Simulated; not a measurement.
**Ta_In (+2) in a 57-atom cell of In6WO12 (R-3)**

Aim: the structure, spin and electronic states of Ta_In in In6WO12 (R-3) with charge +2. The model is a cell of 57 host atoms with 1 In taken out and 1 Ta put in.

Calculated with an electronic-structure code; plane-wave PAW DFT, PBEsol and r2SCAN; relaxation and single points of a defect supercell at fixed charge in a uniform background.

Most raw output is cut from this account.

## Step 1: The structure

The cell holds 57 atoms: 17 In, 1 Ta, 3 W and 36 O. Cell: a = 9.520 Å, b = 9.520 Å, c = 8.949 Å, α = 90.0°, β = 90.0°, γ = 120.0°. It derives from In6WO12 (space group R-3). Nearest the centre at fractional (0.633, 0.550, 0.689): Ta5 at 0.00 Å, O38 at 2.08 Å, O24 at 2.11 Å, O56 at 2.21 Å, O33 at 2.23 Å, O26 at 2.25 Å, O53 at 2.29 Å, O47 at 2.82 Å. The cell carries charge +2.

Screening for the image-charge correction: ε∞ = (5.58, 5.58, 5.24), ε0 = (50.41, 50.41, 19.21), computed on the host (DFPT, PBEsol).

The cell's shortest repeat is 8.9 Å.

## Step 2: Relaxing the atoms, PBEsol

Each atom starts 0.05 Å or so off its site in a random direction. Forces are taken at one point at (¼, ¼, ¼). The cell holds 2 electrons fewer than the neutral one, with a uniform background that keeps it neutral on the whole.

File qp2.relax/input.yaml:

```yaml
crystal:
  lattice:
    - [9.51987652, 0.0, 0.0]
    - [-4.75993826, 8.2444549, 5.0e-08]
    - [0.0, -5.0e-08, 8.94941617]
  atoms:
    - { symbol: In, position: [0.11707317, 0.41700908, 0.02246467] }
    - { symbol: In, position: [0.45040651, 0.08367575, 0.68913133] }
    - { symbol: In, position: [0.78373984, 0.75034242, 0.355798] }
    - { symbol: In, position: [0.29993591, 0.88292683, 0.02246467] }
    - { symbol: Ta, position: [0.63326924, 0.54959349, 0.68913133] }
    - { symbol: In, position: [0.96660258, 0.21626016, 0.355798] }
    - { symbol: In, position: [0.24965758, 0.03339742, 0.355798] }
    - { symbol: In, position: [0.58299092, 0.70006409, 0.02246467] }
    - { symbol: In, position: [0.91632425, 0.36673076, 0.68913133] }
    - { symbol: In, position: [0.21626016, 0.24965758, 0.644202] }
    - { symbol: In, position: [0.54959349, 0.91632425, 0.31086867] }
    - { symbol: In, position: [0.88292683, 0.58299092, 0.97753533] }
    - { symbol: In, position: [0.03339742, 0.78373984, 0.644202] }
    - { symbol: In, position: [0.36673076, 0.45040651, 0.31086867] }
    - { symbol: In, position: [0.70006409, 0.11707317, 0.97753533] }
    - { symbol: In, position: [0.08367575, 0.63326924, 0.31086867] }
    - { symbol: In, position: [0.41700908, 0.29993591, 0.97753533] }
    - { symbol: In, position: [0.75034242, 0.96660258, 0.644202] }
    - { symbol: W, position: [0.0, 0.0, 0.0] }
    - { symbol: W, position: [0.33333333, 0.66666667, 0.66666667] }
    - { symbol: W, position: [0.66666667, 0.33333333, 0.33333333] }
    - { symbol: O, position: [0.13396173, 0.44788141, 0.27185623] }
    - { symbol: O, position: [0.46729507, 0.11454807, 0.93852289] }
    - { symbol: O, position: [0.8006284, 0.78121474, 0.60518956] }
    - { symbol: O, position: [0.31391967, 0.86603827, 0.27185623] }
    - { symbol: O, position: [0.64725301, 0.53270493, 0.93852289] }
    - { symbol: O, position: [0.98058634, 0.1993716, 0.60518956] }
    - { symbol: O, position: [0.21878526, 0.01941366, 0.60518956] }
    - { symbol: O, position: [0.55211859, 0.68608033, 0.27185623] }
    - { symbol: O, position: [0.88545193, 0.35274699, 0.93852289] }
    - { symbol: O, position: [0.1993716, 0.21878526, 0.39481044] }
    - { symbol: O, position: [0.53270493, 0.88545193, 0.06147711] }
    - { symbol: O, position: [0.86603827, 0.55211859, 0.72814377] }
    - { symbol: O, position: [0.01941366, 0.8006284, 0.39481044] }
    - { symbol: O, position: [0.35274699, 0.46729507, 0.06147711] }
    - { symbol: O, position: [0.68608033, 0.13396173, 0.72814377] }
    - { symbol: O, position: [0.11454807, 0.64725301, 0.06147711] }
    - { symbol: O, position: [0.44788141, 0.31391967, 0.72814377] }
    - { symbol: O, position: [0.78121474, 0.98058634, 0.39481044] }
    - { symbol: O, position: [0.17331527, 0.49026817, 0.7856285] }
    - { symbol: O, position: [0.50664861, 0.15693484, 0.45229517] }
    - { symbol: O, position: [0.83998194, 0.8236015, 0.11896184] }
    - { symbol: O, position: [0.15693484, 0.65028623, 0.54770483] }
    - { symbol: O, position: [0.49026817, 0.3169529, 0.2143715] }
    - { symbol: O, position: [0.8236015, 0.98361957, 0.88103816] }
    - { symbol: O, position: [0.01638043, 0.83998194, 0.88103816] }
    - { symbol: O, position: [0.34971377, 0.50664861, 0.54770483] }
    - { symbol: O, position: [0.6830471, 0.17331527, 0.2143715] }
    - { symbol: O, position: [0.16001806, 0.1763985, 0.88103816] }
    - { symbol: O, position: [0.49335139, 0.84306516, 0.54770483] }
    - { symbol: O, position: [0.82668473, 0.50973183, 0.2143715] }
    - { symbol: O, position: [0.1763985, 0.01638043, 0.11896184] }
    - { symbol: O, position: [0.50973183, 0.6830471, 0.7856285] }
    - { symbol: O, position: [0.84306516, 0.34971377, 0.45229517] }
    - { symbol: O, position: [0.3169529, 0.82668473, 0.7856285] }
    - { symbol: O, position: [0.65028623, 0.49335139, 0.45229517] }
    - { symbol: O, position: [0.98361957, 0.16001806, 0.11896184] }
  host:
    repeats: [1, 1, 1]
    atoms:
      - { symbol: In, position: [0.11707317, 0.41700908, 0.02246467] }
      - { symbol: In, position: [0.45040651, 0.08367575, 0.68913133] }
      # ... 55 more atoms of the perfect host
total_charge: 2
basis:
  ecutwfc: 420
  xc_grid: 2
hamiltonian:
  xc: pbesol
kpoints:
  mp_grid: { grid: [1, 1, 1], shift: [0.25, 0.25, 0.25] }
scf:
  occupations: { method: fixed }
  max_iter: 60
output:
  forces: true
  charged_corrections:
    epsilon: [5.58, 5.58, 5.24]
    static_epsilon: [50.41, 50.41, 19.21]
    defect_position: [0.633269, 0.549593, 0.689131]
relax:
  f_tol: 0.02
  max_steps: 80
  random_displacement: { amplitude: 0.05, seed: 7566 }
checkpoint:
  write: "../qp2.relax.run"
  compress: false
  write_wavefunctions: true
  write_every: 100000
```

Started as:

```bash
> dft run input.yaml --threads 4 --pin off --max-ram 7536MiB --backend cpu --events-out ev --progress --plain --runs-dir out
```

Run time: 1.9 min. Hardware: 4 threads of Arm Neoverse V1, shared host; peak memory 1.5 GiB.

The steps of the relaxation:

```
step  energy less that of the first step (eV)  largest force component (eV/Å)
   1                                   0.0000                          3.8481
   2                                  -2.9193                          0.7736
   3                                  -3.1946                          0.4531
   4                                  -3.3194                          0.5946
   5                                  -3.3844                          0.3257
   6                                  -3.4000                          0.3155
   7                                  -3.4125                          0.0943
   8                                  -3.4161                          0.0341
   9                                  -3.4166                          0.0590
  10                                  -3.4169                          0.0109
  11                                  -3.4169                          0.0110
```

The atoms that moved most (Å, from the sites as typed, ahead of the random displacement, the mean shift of all atoms taken out):

| atom | dx | dy | dz | length |
| --- | --- | --- | --- | --- |
| O47 | 0.336 | 0.047 | 0.126 | 0.362 |
| O33 | -0.253 | -0.045 | -0.096 | 0.274 |
| O55 | 0.193 | -0.064 | 0.106 | 0.230 |
| O51 | -0.145 | 0.151 | 0.082 | 0.225 |
| O53 | 0.158 | -0.098 | -0.036 | 0.189 |
| O56 | -0.024 | -0.050 | 0.177 | 0.185 |
| Ta5 | -0.167 | -0.028 | -0.057 | 0.179 |
| O26 | -0.032 | -0.019 | -0.168 | 0.172 |

The largest force component ends at 0.0110 eV/Å, within the tolerance of 0.02 eV/Å. The energy fell by 3.42 eV, counted from the randomly displaced start.

Neighbours of Ta5 at the end:

```csv
atom,distance (Å)
O38,1.940
O53,2.014
O56,2.029
O24,2.035
O33,2.141
O26,2.154
O47,2.284
In13,3.374
```

## Step 3: Single point

Defect states can disperse in a cell of this size, so the energy is taken again at a 2×2×2 shifted mesh, on the relaxed structure. This run also reports how far each state near the gap is spread.

The sampling is now a 2×2×2 shifted mesh.

File qp2.point/input.yaml:

```yaml
crystal:
  checkpoint: "../qp2.relax.run"
  host: checkpoint
total_charge: 2
basis:
  ecutwfc: 420
  xc_grid: 2
hamiltonian:
  xc: pbesol
kpoints:
  mp_grid: { grid: [2, 2, 2], shift: [0.5, 0.5, 0.5] }
scf:
  occupations: { method: fermi_dirac, width: 0.01 }
  max_iter: 60
output:
  forces: true
  eigenvalues: true
  charged_corrections:
    epsilon: [5.58, 5.58, 5.24]
    static_epsilon: [50.41, 50.41, 19.21]
    defect_position: [0.633269, 0.549593, 0.689131]
  eigenstates: { localisation: true }
  populations: true
checkpoint:
  read: "../qp2.relax.run"
  write: "../qp2.point.run"
  compress: false
  write_wavefunctions: false
  write_every: 100000
```

It took 66 s on 4 threads; peak memory 3.9 GiB; 4.3 min of CPU time.

Under PBEsol at a 2×2×2 shifted mesh the largest force component on this structure is 0.06 eV/Å.

States next to the filling edge at the first k-point, on the run's own zero (eigenstates.tsv). The participation number counts the atoms that a state is spread over, of 57; bands count from 0.

```csv
spin,band,energy (eV),occupation,participation,largest share on,share
both,239,8.852,2.00,27.9,O56,0.07
both,240,8.884,2.00,30.0,O27,0.06
both,241,8.898,2.00,26.3,O26,0.10
both,242,8.956,2.00,31.6,O37,0.05
both,243,8.991,2.00,20.6,O46,0.11
both,244,9.028,2.00,16.7,O56,0.15
both,245,12.134,0.00,16.0,W19,0.16
both,246,12.174,0.00,17.3,W21,0.16
both,247,12.222,0.00,25.5,W20,0.10
both,248,12.297,0.00,14.1,W20,0.19
both,249,12.405,0.00,11.7,W21,0.21
```

Under PBEsol at the first k-point of a 2×2×2 shifted mesh, the highest filled state is spread over 17 of 57 atoms, and the lowest empty one, 3.11 eV above it, is spread over 16 of 57 atoms.

Löwdin populations of the atoms near the centre, and their excess over far atoms of the same element, which can also hold differences between inequivalent host sites (the log counts sites from 0):

```
atom  distance from the centre (Å)  electrons  excess
 Ta5                          0.18     11.174       -
 O33                          1.97      6.676   0.010
 O24                          1.99      6.683   0.017
 O38                          2.00      6.645  -0.021
 O56                          2.05      6.653  -0.012
 O26                          2.08      6.677   0.011
 O53                          2.10      6.649  -0.017
 O47                          2.46      6.685   0.019
```

## Step 4: Single point on the relaxed structure, r2SCAN

r2SCAN on the same structure is run to see how far the result rests on the functional, though not on the errors that semilocal functionals share; the sampling changes too, to one point at (¼, ¼, ¼), so differences hold both changes. This run also reports how far each state near the gap is spread.

The sampling is now one point at (¼, ¼, ¼).

qp2.r2scan/input.yaml, as its differences from qp2.point/input.yaml of step 3:

```diff
@@ -5,8 +5,8 @@
 basis:
-  ecutwfc: 420
+  ecutwfc: 500
   xc_grid: 2
 hamiltonian:
-  xc: pbesol
+  xc: r2scan
 kpoints:
-  mp_grid: { grid: [2, 2, 2], shift: [0.5, 0.5, 0.5] }
+  mp_grid: { grid: [1, 1, 1], shift: [0.25, 0.25, 0.25] }
 scf:
@@ -24,4 +24,3 @@
 checkpoint:
-  read: "../qp2.relax.run"
-  write: "../qp2.point.run"
+  write: "../qp2.r2scan.run"
   compress: false
```

It took 38 s on 4 threads; peak memory 1.9 GiB; 2.4 min of CPU time.

Under r2SCAN at one point at (¼, ¼, ¼) the largest force component on this structure is 0.12 eV/Å, so it isn't at rest in these settings.

Under r2SCAN at one point at (¼, ¼, ¼), the highest filled state is spread over 19 of 57 atoms, and the lowest empty one, 3.55 eV above it, is spread over 11 of 57 atoms.

From the caveats of place-levels on the PBEsol run of this state at a 2×2×2 shifted mesh, each cut to its opening words:

- charge +2: how wide its charge is, is not read beside other atoms or cores, and a band state would take no correction
- charge +2: its displacements don't fall off away from the defect: farther atoms stand 0.044 Å off the host's places

## Step 5: Outcome

```yaml
charge: +2
total_moment: none, the run has no spin polarisation
energy_gained_in_the_first_finished_relaxation_of_this_state_as_set_up: 3.42 eV, from the randomly displaced start
largest_displacement_from_the_ideal_sites_pbesol: 0.36 Å
neighbours_of_ta5_pbesol: O 1.94, O 2.01, O 2.03, O 2.04, O 2.14, O 2.15 Å
move_of_ta5_off_its_site: 0.18 Å
highest_filled_state_at_the_first_k_point_pbesol_2x2x2_shifted_mesh: spread over 17 of 57 atoms
lowest_empty_state_at_the_first_k_point_pbesol_2x2x2_shifted_mesh: 3.11 eV above it, spread over 16 of 57 atoms
highest_filled_state_at_the_first_k_point_r2scan_one_point_at: spread over 19 of 57 atoms
lowest_empty_state_at_the_first_k_point_r2scan_one_point_at: 3.55 eV above it, spread over 11 of 57 atoms
```

In words: At charge +2 the cell relaxes by 3.42 eV from its start (a figure that depends in part on that start) in its first finished relaxation; after the last one (PBEsol) atoms stand up to 0.36 Å from the ideal sites; at the first k-point (PBEsol, 2×2×2 shifted mesh) the highest filled state is spread over 17 of 57 atoms and the lowest empty one lies 3.11 eV above it. place-levels (PBEsol) holds charge +2 at 0 μB, and puts (+2/+1) at 2.12 eV (with band filling) above the valence top, with a gap of 2.03 eV. The energy fell by 3.417 eV from the randomly displaced start; against the sites as typed, O47 ends farthest off, by 0.36 Å, once the mean shift is taken out. Against a neutral run at the same places, place-levels reads the difference in charge as wide (3.98 Å where it is widest against the cell, wide from 1.43 Å); the carrier so read can be that of either run. Limits (PBEsol results): the images are only 8.9 Å apart; PBEsol makes the gap too small and tends to spread out bound carriers; spin–orbit coupling, which can matter with heavy atoms, is left out.

[Logs are printed without paths, hosts, clocks, repeated set-up lines and the standing remarks that a program may print on its own settings, such as how far it seeks lower states.]

[Hosts, paths, dates, database ids (printed as entryN), source tags and the programs' standing remarks are cut or masked in the printed files.]

[A defect's name tells the site on which it was built; relaxed atoms can leave that site.]

[For some hosts the program warned that the k-mesh of the response run may be too coarse for force constants and the static dielectric constant; such warnings are not shown here.]
